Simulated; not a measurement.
**GaS (layers cut from the bulk crystal): band gap by G0W0 on PBE**

How far does one-shot GW move the PBE gap of GaS (layers cut from the bulk crystal)?

Calculated with an electronic-structure code; PBE, then G0W0 on it, plane waves, PAW.

## 1. Set-up

The cell holds 8 atoms: 4 S and 4 Ga. Its edges and angles: a = 3.585 Å, b = 3.585 Å, c = 52.000 Å, α = 90.0°, β = 90.0°, γ = 120.0°. It derives from GaS. Regions: layer 1, 4 atoms (2 S and 2 Ga); layer 2, 4 atoms (2 S and 2 Ga). Vacuum lies along c.

The start is a generated structure, not a measured one. At the settings of the band run the largest force is still 0.08 eV/Å. The Coulomb interaction is cut off across the vacuum.

## 2. Relaxation

The structure is relaxed first.

This step: DFT, PBE-D3(BJ), plane waves, PAW; PAW set soft_1.

input.yaml reads:

```yaml
crystal:
  lattice:
    - [3.585, 0.0, 0.0]
    - [-1.7925, 3.1047010726, 0.0]
    - [0.0, 0.0, 52.0]
  atoms:
    - { symbol: S, position: [0.66666667, 0.33333333, 0.3807692268] }
    - { symbol: Ga, position: [0.33333333, 0.66666667, 0.4016346174] }
    - { symbol: Ga, position: [0.33333333, 0.66666667, 0.4493269202] }
    - { symbol: S, position: [0.66666667, 0.33333333, 0.4701923108] }
    - { symbol: S, position: [0.33333333, 0.66666667, 0.5298076892] }
    - { symbol: Ga, position: [0.66666667, 0.33333333, 0.5506730798] }
    - { symbol: Ga, position: [0.66666667, 0.33333333, 0.5983653826] }
    - { symbol: S, position: [0.33333333, 0.66666667, 0.6192307732] }
  periodic: [true, true, false]
kpoints:
  mp_grid: { grid: [6, 6, 1] }
hamiltonian:
  xc: pbe
  dispersion: d3bj
  pseudopotentials: { kind: paw, paw: { folder: soft_1 } }
scf:
  occupations: { method: fermi_dirac, width: 0.02 }
relax:
  f_tol: 0.01
  max_steps: 100
  cell: {}
```

The run is started by

```
dft run input.yaml --threads 4 --pin off --max-ram 17510MiB --backend cpu --events-out ev --progress --plain --runs-dir out
```

Numbers of over 12 decimals in the logs are rounded to 6 here.

The log of the run:

```text
Engine: dft, aarch64-unknown-linux-gnu
Pseudopotentials: kind: paw
Pseudopotential: S, paw, valence charge 6, recommended cutoff 420 eV (normal), soft_1/S.paw
Pseudopotential: Ga, paw, valence charge 13, recommended cutoff 420 eV (normal), soft_1/Ga.paw
Functional definition: PBE
  parameter kappa = 0.804
  parameter beta = 0.066725
  exchange = pbe_x(kappa = kappa, mu = beta*pi^2/3)
  correlation = pbe_c(beta = beta)
Crystal: 8 atoms, lattice volume = 578.778 Å³
Basis set: ecut = 420 eV, 11111 PW (Γ), exchange–correlation on 48×48×720 points (8 copies of the dense FFT grid, shifted against one another)
Bands: 46, of which v1, the nominal top of the filled ones, is band 38 counted from 1 (37 counted from 0)
Symmetry: 12 space group operations
Space group: P-3m1 (ITA 164), of the structure as read, at distance tolerance 8.3e-5 Å
k-points: 7 of 36
Non-local potential: S, projectors of the file, l = 0: 2, l = 1: 2, l = 2: 1
Non-local potential: Ga, projectors of the file, l = 0: 2, l = 1: 2, l = 2: 3, l = 3: 1
PAW form: soft (Blöchl's): semilocal exchange-correlation on the pseudo side does not see the compensation charge
PAW one-centre angular grid: S, 110 points (default); XC on 64 Gauss nodes
PAW one-centre angular grid: Ga, 590 points (default); XC on 64 Gauss nodes
Initial density: superposition of atomic densities (neutral atoms: chi_scale 0, normalization atom)
Initial wavefunctions: pseudopotential atomic-orbital guess
Functional: x = pbe(κ = 0.804, μ = 0.219515), c = pbe(β = 0.066725)
SCF iter   1: F=—  HF=-18748.314979 eV  |F-HF|=—  |Δ(HF+E_count)|=         —  Δρ=2.40e-2  dr2=3.78e0  ethr=3.10e-3  ⟨swp⟩=14.0  Hψ=1958  notcnv=0
preconditioner: auto → Resta (q_TF=auto, 1.945 Å⁻¹)  ε∞=2.0  [insulator: Δε(μ)=2.355 eV  Ē_g=13.764 eV  σ=0.020 eV  W_gap=1.00  n_scr=32 (ndim 8)  ℏωp=13.5 eV  f_vac=0.690  D(μ)=0.00/eV (n_scr^D=0)  ε∞_Penn≈2.0  vacuum switching on, ρ_ref=1.4e-2 e/Å³]
SCF iter   2: F=—  HF=-18747.512037 eV  |F-HF|=—  |Δ(HF+E_count)|=   8.03e-1  Δρ=1.26e-2  dr2=7.58e-1  ethr=3.10e-3  ⟨swp⟩=4.7  Hψ=809  notcnv=0  defer=28
SCF iter   3: F=—  HF=-18747.463420 eV  |F-HF|=—  |Δ(HF+E_count)|=   4.86e-2  Δρ=5.47e-3  dr2=1.93e-1  ethr=9.98e-4  ⟨swp⟩=4.1  Hψ=666  notcnv=0  defer=28
SCF iter   4: F=—  HF=-18747.445292 eV  |F-HF|=—  |Δ(HF+E_count)|=   1.81e-2  Δρ=1.62e-3  dr2=1.01e-2  ethr=2.54e-4  ⟨swp⟩=3.7  Hψ=714  notcnv=0  defer=28
SCF iter   5: F=—  HF=-18747.446428 eV  |F-HF|=—  |Δ(HF+E_count)|=   1.14e-3  Δρ=3.14e-4  dr2=1.67e-3  ethr=1.33e-5  ⟨swp⟩=3.3  Hψ=772  notcnv=0  defer=28
SCF iter   6: F=—  HF=-18747.446224 eV  |F-HF|=—  |Δ(HF+E_count)|=   2.04e-4  Δρ=1.75e-4  dr2=5.53e-4  ethr=2.20e-6  ⟨swp⟩=3.0  Hψ=719  notcnv=0  defer=28
SCF iter   7: F=—  HF=-18747.446267 eV  |F-HF|=—  |Δ(HF+E_count)|=   4.33e-5  Δρ=8.76e-5  dr2=6.31e-5  ethr=7.28e-7  ⟨swp⟩=3.1  Hψ=596  notcnv=0  defer=28
SCF iter   8: F=—  HF=-18747.446320 eV  |F-HF|=—  |Δ(HF+E_count)|=   5.34e-5  Δρ=2.90e-5  dr2=6.44e-6  ethr=8.31e-8  ⟨swp⟩=2.6  Hψ=657  notcnv=0  defer=28
SCF iter   9: F=—  HF=-18747.446326 eV  |F-HF|=—  |Δ(HF+E_count)|=   5.71e-6  Δρ=7.46e-6  dr2=4.46e-7  ethr=8.47e-9  ⟨swp⟩=2.7  Hψ=634  notcnv=0  defer=28
SCF iter  10: F=-18747.446326 eV  HF=-18747.446326 eV  |F-HF|=3.51e-9  |Δ(HF+E_count)|=   1.59e-7  Δρ=1.31e-6  dr2=1.34e-8  ethr=1.32e-10  ⟨swp⟩=7.0  Hψ=1704  notcnv=0
SCF 1 converged in 10 iterations: F = -18747.446326 eV  dr2 = 1.34e-8
  greatest PAW one-centre occupation: 0.995 electrons in one spin orbital (limit 2), on the Ga atom at site 6 (counted from 0), in its partial waves of l = 2
relax step   1: F+E_penalty+E_count = -18747.44632612 eV  Δ(F+E_penalty+E_count) = +0.000e0 eV  max|allowed force component| = 2.801e-1 eV/Å  Δτ_max = 0.0000 Å  P = +0.837 N/m  Ω = 578.778 Å³  fix = [c, alpha, beta]  reactions: c +0.000 N/m  (10 SCF iters, dr2 threshold 1.00e-7 eV, accepted)
[...]
relax step   2: F+E_penalty+E_count = -18747.45377882 eV  Δ(F+E_penalty+E_count) = -7.453e-3 eV  max|allowed force component| = 3.605e-2 eV/Å  Δτ_max = 0.0221 Å  P = +0.291 N/m  Ω = 580.345 Å³  energy of the carried Pulay correction = -8.803e-5 eV  fix = [c, alpha, beta]  reactions: c +0.000 N/m  (6 SCF iters, dr2 threshold 8.00e-7 eV, accepted)
[...]
relax step   3: F+E_penalty+E_count = -18747.45400022 eV  Δ(F+E_penalty+E_count) = -2.214e-4 eV  max|allowed force component| = 2.150e-2 eV/Å  Δτ_max = 0.0332 Å  P = +0.036 N/m  Ω = 580.840 Å³  energy of the carried Pulay correction = -1.158e-4 eV  fix = [c, alpha, beta]  reactions: c +0.000 N/m  (7 SCF iters, dr2 threshold 8.12e-8 eV, accepted)
[...]
relax step   4: F+E_penalty+E_count = -18747.45402668 eV  Δ(F+E_penalty+E_count) = -2.646e-5 eV  max|allowed force component| = 4.793e-3 eV/Å  Δτ_max = 0.0065 Å  P = -0.119 N/m  Ω = 582.090 Å³  energy of the carried Pulay correction = -1.858e-4 eV  fix = [c, alpha, beta]  reactions: c -0.000 N/m  (7 SCF iters, dr2 threshold 2.89e-8 eV, accepted)
[...]
relax step   5: F+E_penalty+E_count = -18747.45421016 eV  Δ(F+E_penalty+E_count) = -1.835e-4 eV  max|allowed force component| = 7.460e-4 eV/Å  Δτ_max = 0.0119 Å  P = +0.001 N/m  Ω = 581.264 Å³  energy of the carried Pulay correction = -1.396e-4 eV  fix = [c, alpha, beta]  reactions: c +0.000 N/m  (7 SCF iters, dr2 threshold 7.11e-9 eV, accepted)
[...]
relax step   6: F+E_penalty+E_count = -18747.45436101 eV  Δ(F+E_penalty+E_count) = -1.509e-4 eV  max|allowed force component| = 7.750e-4 eV/Å  Δτ_max = 0.0000 Å  P = -0.000 N/m  Ω = 581.264 Å³  fix = [c, alpha, beta]  reactions: c -0.000 N/m  stress off target by 5.92e-5 N/m on what of the cell is left free  SCF on the basis re-selected at this cell (its energy is not comparable with the rows above)  (8 SCF iters)
basis re-selected at this cell: Δ(F+E_penalty+E_count) = -1.509e-4 eV, ΔP = -0.001 N/m vs the last step (what re-selecting the basis moved, of the pressure what is left beyond the Pulay correction that the steps carried, after the strain that the cell walked since its last selection, with what the two solves' SCF thresholds leave and, on support functions, any second-order correction that the steps lacked; it is no measure of the basis error at this ecutwfc). The dense FFT grid was sized anew with the basis: this SCF ran on 25×25×360 points, the steps before it on 24×24×360, so part of this shift can come from that change (see relax.cell in the input reference). [rest of the remark cut]
SCF converged after 8 iterations
Free energy (F): -18747.454361 eV
Harris-Foulkes:  -18747.454361 eV  (|F-HF|=1.98e-8)
Internal energy: -18747.454361 eV  (E = F + TS)
E sigma→0 (E₀):  -18747.454361 eV
Fermi energy:    -4.923737 eV
--- Per-component energies (eV) ---
  E_band       = -1219.089416
  E_kinetic    = 867.844351
  E_local      = -387545.962228  (includes V_loc(G=0)·N_el)
  E_nonlocal   = -233.490111
  E_hartree    = 193956.165858
  E_xc         = -607.602358
  E_vxc        = -552.839153  (∫ρ·V_xc dr)
  E_paw        = -10400.404689  (= ΣΔE_a)
  E_vpaw       = -1666.972722  (= ΣTr[D̂ρ^β])
  E_aug_tail   = -0.000844  (compensation charges beyond the density's cutoff)
  E_ewald      = 185217.918056
  E_disp       = -1.922396  (pairwise vdW)
  E_smearing   = -0.000000  (= −TS)
  E_closure    = 0.000000  (closes the sum)
  Σ components = -18747.454361   (vs F -18747.454361, Δ=0.00e0)
--- Forces (eV/Å), atoms counted from 1 ---
  atom   1  S     -0.00000000     0.00000000     0.00013254
  atom   2  Ga    -0.00000000     0.00000000    -0.00077496
  atom   3  Ga    -0.00000000     0.00000000     0.00042699
  atom   4  S     -0.00000000     0.00000000    -0.00004931
  atom   5  S      0.00000000    -0.00000000     0.00004931
  atom   6  Ga     0.00000000    -0.00000000    -0.00042699
  atom   7  Ga     0.00000000    -0.00000000     0.00077496
  atom   8  S      0.00000000    -0.00000000    -0.00013254
  max |Σ_I F_I| component: 1.85e-17 eV/Å
--- 2D stress c σ (N/m, compression-positive) ---
       -0.000059       0.000000       0.000000
       -0.000000      -0.000059       0.000000
        0.000000       0.000000      -0.000000
  P = ½ c Tr σ = -0.0001 N/m
--- Relaxed structure (5 steps of the walk, 5 accepted, 1 SCFs on fresh bases) ---
  F+E_penalty+E_count = -18747.45436101 eV   max|allowed force component| = 7.750e-4 eV/Å   (the final SCF, on the basis selected at the relaxed cell)
  cell:  # Å, volume = 581.2641 Å³
    - [3.592690, 0.0, 0]
    - [-1.796345, 3.111361, 0]
    - [0, 0, 52.0]
  atoms:
    - { symbol: S, position: [0.666667, 0.333333, 0.381128] }
    - { symbol: Ga, position: [0.333333, 0.666667, 0.402123] }
    - { symbol: Ga, position: [0.333333, 0.666667, 0.449226] }
    - { symbol: S, position: [0.666667, 0.333333, 0.470144] }
    - { symbol: S, position: [0.333333, 0.666667, 0.529856] }
    - { symbol: Ga, position: [0.666667, 0.333333, 0.550774] }
    - { symbol: Ga, position: [0.666667, 0.333333, 0.597877] }
    - { symbol: S, position: [0.333333, 0.666667, 0.618872] }
```

The job ended after 18 s (4 threads of Arm Neoverse V2, shared host; peak memory 1.1 GiB; 69 s of CPU time).

Relaxation path:

```
step  energy less that of the first step (eV)  largest force component (eV/Å)  volume (Å³)
   1                                   0.0000                          0.2801       578.78
   2                                  -0.0075                          0.0360       580.34
   3                                  -0.0077                          0.0215       580.84
   4                                  -0.0077                          0.0048       582.09
   5                                  -0.0079                          0.0007       581.26
  6*                                  -0.0080                          0.0008       581.26
```

Relaxation steps marked * repeat the geometry before them on a plane-wave basis chosen anew for their cell, so energy and pressure can jump there.

Forces are held to the 12 operations that the run works with; a distortion that breaks them can't arise in this run.

| cell as run | before | after | change |
| --- | --- | --- | --- |
| a (Å) | 3.585 | 3.593 | +0.2 % |
| b (Å) | 3.585 | 3.593 | +0.2 % |

The atoms that moved most (Å, along periodic axes as changes of fractional coordinates times the final cell, across vacuum about the mean position):

```
atom     dx     dy      dz  length
 Ga2  0.000  0.000   0.025   0.025
 Ga7  0.000  0.000  -0.025   0.025
  S8  0.000  0.000  -0.019   0.019
  S1  0.000  0.000   0.019   0.019
 Ga3  0.000  0.000  -0.005   0.005
 Ga6  0.000  0.000   0.005   0.005
```

## 3. The PBE band structure

Levels along a band path and on the mesh show where this functional puts the band edges.

This step: DFT, PBE, plane waves, PAW; PAW set soft_1.

The cell differs from the one that the last finished run ended in (c 52.000 → 47.900 Å).

input.yaml reads:

```yaml
crystal:
  lattice:
    - [3.5926900727, 0.0, 0.0]
    - [-1.7963450364, 3.1113608709, 0.0]
    - [0.0, 0.0, 47.9]
  atoms:
    - { symbol: S, position: [0.6666666667, 0.3333333333, 0.3709528429] }
    - { symbol: Ga, position: [0.3333333333, 0.6666666667, 0.3937448396] }
    - { symbol: Ga, position: [0.3333333333, 0.6666666667, 0.4448805094] }
    - { symbol: S, position: [0.6666666667, 0.3333333333, 0.4675880382] }
    - { symbol: S, position: [0.3333333333, 0.6666666667, 0.5324119618] }
    - { symbol: Ga, position: [0.6666666667, 0.3333333333, 0.5551194906] }
    - { symbol: Ga, position: [0.6666666667, 0.3333333333, 0.6062551604] }
    - { symbol: S, position: [0.3333333333, 0.6666666667, 0.6290471571] }
  periodic: [true, true, false]
kpoints:
  mp_grid: { grid: [6, 6, 1] }
  band_path:
    path:
      - [0, 0, 0]
      - [0.5, 0, 0]
      - [0.3333333333333, 0.3333333333333, 0]
      - [0, 0, 0]
    npoints: 10
hamiltonian:
  xc: pbe
  pseudopotentials: { kind: paw, paw: { folder: soft_1 } }
scf:
  occupations: { method: fermi_dirac, width: 0.02 }
  n_extra_bands: 6
output:
  eigenvalues: true
  forces: true
  stress: true
  write_density: true
  write_potential: true
  elf: true
  volumetric_format: npy
```

The log of the run:

```text
[...]
Crystal: 8 atoms, lattice volume = 535.434 Å³
Basis set: ecut = 420 eV, 10265 PW (Γ), exchange–correlation on 50×50×648 points (8 copies of the dense FFT grid, shifted against one another)
Bands: 44, of which v1, the nominal top of the filled ones, is band 38 counted from 1 (37 counted from 0)
Symmetry: 12 space group operations
[...]
k-points: 7 of 36
[...]
SCF iter   1: F=—  HF=-18746.404800 eV  |F-HF|=—  |Δ(HF+E_count)|=         —  Δρ=2.49e-2  dr2=3.77e0  ethr=3.10e-3  ⟨swp⟩=12.7  Hψ=1893  notcnv=0
[...]
SCF iter  10: F=-18745.531969 eV  HF=-18745.531969 eV  |F-HF|=9.96e-8  |Δ(HF+E_count)|=   5.11e-7  Δρ=2.88e-6  dr2=1.00e-7  ethr=1.32e-10  ⟨swp⟩=25.3  Hψ=4050  notcnv=0
SCF 1 converged in 10 iterations: F = -18745.531969 eV  dr2 = 1.00e-7
[...]
NSCF: frozen V_eff on 31 k-points
WARN: The output density's exchange-correlation potential varies sharply where the density is thin. Do not read a vacuum level from v_tot or v_xc, or from such a field of the output density. On a cell that repeats whose density bears no net charge and no dipole along the vacuum's axis use v_es (v_loc + v_h of the components); under efield.dipole_correction with no amplitude use v_es + v_field, which holds any externa [...]
SCF converged after 10 iterations
Free energy (F): -18745.531969 eV
[...]
Internal energy: -18745.531969 eV  (E = F + TS)
E sigma→0 (E₀):  -18745.531969 eV
Fermi energy:    -4.923617 eV
[...]
--- Forces (eV/Å), atoms counted from 1 ---
  atom   1  S      0.00000000    -0.00000000    -0.08205148
  atom   2  Ga     0.00000000    -0.00000000    -0.06478812
  atom   3  Ga     0.00000000    -0.00000000     0.00182328
  atom   4  S      0.00000000    -0.00000000    -0.01205883
  atom   5  S     -0.00000000     0.00000000     0.01205883
  atom   6  Ga    -0.00000000     0.00000000    -0.00182328
  atom   7  Ga    -0.00000000     0.00000000     0.06478812
  atom   8  S     -0.00000000     0.00000000     0.08205148
  max |Σ_I F_I| component: 2.31e-17 eV/Å
--- 2D stress c σ (N/m, compression-positive) ---
        2.896546       0.000000       0.000000
        0.000000       2.896546       0.000000
        0.000000       0.000000       0.000000
  P = ½ c Tr σ = 2.8965 N/m
--- Band table (eV; the first three rows and the last of 7) ---
  k-point 0: bands = [... 34 lower, -6.9814, -6.9814, -6.6796, -5.9757, -3.7804, -3.4104, -2.6735, -2.5629, ... 2 higher]
  k-point 1: bands = [... 34 lower, -7.3746, -7.3232, -6.4379, -6.0030, -2.7713, -2.6500, -2.4264, -2.2783, ... 2 higher]
  k-point 2: bands = [... 34 lower, -7.9604, -7.8935, -6.7346, -6.6841, -3.6351, -3.3632, -3.1517, -2.9554, ... 2 higher]
  k-point 6: bands = [... 34 lower, -7.9202, -7.9202, -7.5326, -7.5326, -3.6715, -3.4077, -2.3837, -2.3837, ... 2 higher]
```

Run time: 9.1 s. Hardware: 4 threads; peak memory 1 GiB.

Reading the cycles: dr2 is the Hartree energy of the density residual (eV), the measure of convergence; HF is the Harris–Foulkes estimate of the energy, which meets the free energy F at convergence.

This step gave:

```
filled bands                    : 38
gap                             : 2.079 eV
valence top at                  : k = (0.100, 0.000, 0.000)
conduction bottom at            : M
least direct gap                : 2.195 eV
cell height                     : 47.90 Å
thickness between outer atoms   : 12.36 Å
ionisation potential (top face) : 5.947 eV
electron affinity (top face)    : 3.868 eV
```

Over mesh and path the gap is 2.079 eV, from k = (0.100, 0.000, 0.000) to k = (0.500, 0.000, 0.000). The least direct gap found is 2.195 eV, at k = Γ. On the 6×6×1 mesh alone the same run gives 2.108 eV, so that mesh misses an edge of PBE: 2.108 − 2.079 = +0.029 eV. The program's warnings for this run: xc potential rough in thin density.

The electronic bands at the labelled points (eV, zero at the top of the highest nominally filled band):

| point | band 35 | band 36 | band 37 | band 38 | band 39 | band 40 | band 41 | band 42 |
| --- | --- | --- | --- | --- | --- | --- | --- | --- |
| Γ | -1.03 | -1.03 | -0.73 | -0.03 | 2.17 | 2.54 | 3.27 | 3.38 |
| halfway | -1.74 | -1.68 | -0.51 | -0.30 | 2.80 | 3.00 | 3.22 | 3.26 |
| M | -2.19 | -2.05 | -1.66 | -1.40 | 2.08 | 2.24 | 2.37 | 2.62 |
| halfway | -2.10 | -1.93 | -1.61 | -1.39 | 2.65 | 2.66 | 3.04 | 3.34 |
| K | -1.97 | -1.97 | -1.59 | -1.59 | 2.28 | 2.54 | 3.56 | 3.56 |
| halfway | -2.27 | -2.17 | -0.52 | -0.43 | 3.37 | 3.49 | 3.62 | 3.72 |
| Γ | -1.03 | -1.03 | -0.73 | -0.03 | 2.17 | 2.54 | 3.27 | 3.38 |

ELF in the ca plane at fractional y = 0.333, with atoms of S and Ga within 0.2 Å of it. It is the smooth field of the valence electrons, not physical close to the nuclei.

Values, 5 rows by 16 columns, each cell a mean:
```
0.00 0.00 0.00 0.00 0.01 0.21 0.73 0.77 0.68 0.18 0.16 0.66 0.77 0.54 0.11 0.33
0.00 0.00 0.00 0.00 0.02 0.36 0.87 0.35 0.62 0.16 0.13 0.64 0.31 0.77 0.04 0.16
0.00 0.00 0.00 0.00 0.01 0.22 0.74 0.76 0.69 0.17 0.16 0.67 0.75 0.56 0.10 0.31
0.00 0.00 0.00 0.00 0.00 0.02 0.17 0.37 0.31 0.33 0.34 0.30 0.38 0.11 0.41 0.68
0.00 0.00 0.00 0.00 0.00 0.01 0.14 0.33 0.29 0.34 0.35 0.28 0.34 0.09 0.43 0.69
```
Columns run along c (16.0 Å, from fractional 0.22 to 0.55 of the cell), rows up along a (3.6 Å). Atoms in or near the plane, at fractional coordinates: S at (0.37, 0.67), S at (0.47, 0.67).

Electrostatic potential energy in the ca plane at fractional y = 0.333, with atoms of S and Ga within 0.2 Å of it. With pseudopotentials it is smooth inside the atoms' cores, unlike the true potential.

Ten even steps from '0' (-44 eV) to '9' (0 eV), each cell a mean:
```
99999999999999999998667889999988766899999987
99999999999999999984002789999997200389999986
99999999999999999971010589999985010069999977
99999999999999999972000589999986000179999976
99999999999999999986325789999988522689999986
99999999999999999999888888999888888899999988
99999999999999999999988778898877889999999888
99999999999999999999998778898877889999999888
99999999999999999999988888899888889999999888
```
Columns run along c (16.0 Å, from fractional 0.22 to 0.55 of the cell; values clipped at the 3rd and 97th percentile), rows up along a (3.6 Å). Atoms in or near the plane, at fractional coordinates: S at (0.37, 0.67), S at (0.47, 0.67).

(Continued in part 2 of 2.)

[Paths, hosts, dates, memory and timing lines, banners, echoed tables and standing remarks are left out of the program output.]

[Logs are printed without paths, hosts, clocks, repeated set-up lines and the standing remarks that a program may print on its own settings, such as how far it seeks lower states.]

[Runs of the session that timed out or met a known fault of the program may be left out.]

[Cells called generated may have been cut or substituted from an entry of the Crystallography Open Database or the Materials Project.]

[Hosts, paths, dates, database ids (printed as entryN), source tags and the programs' standing remarks are cut or masked in the printed files.]
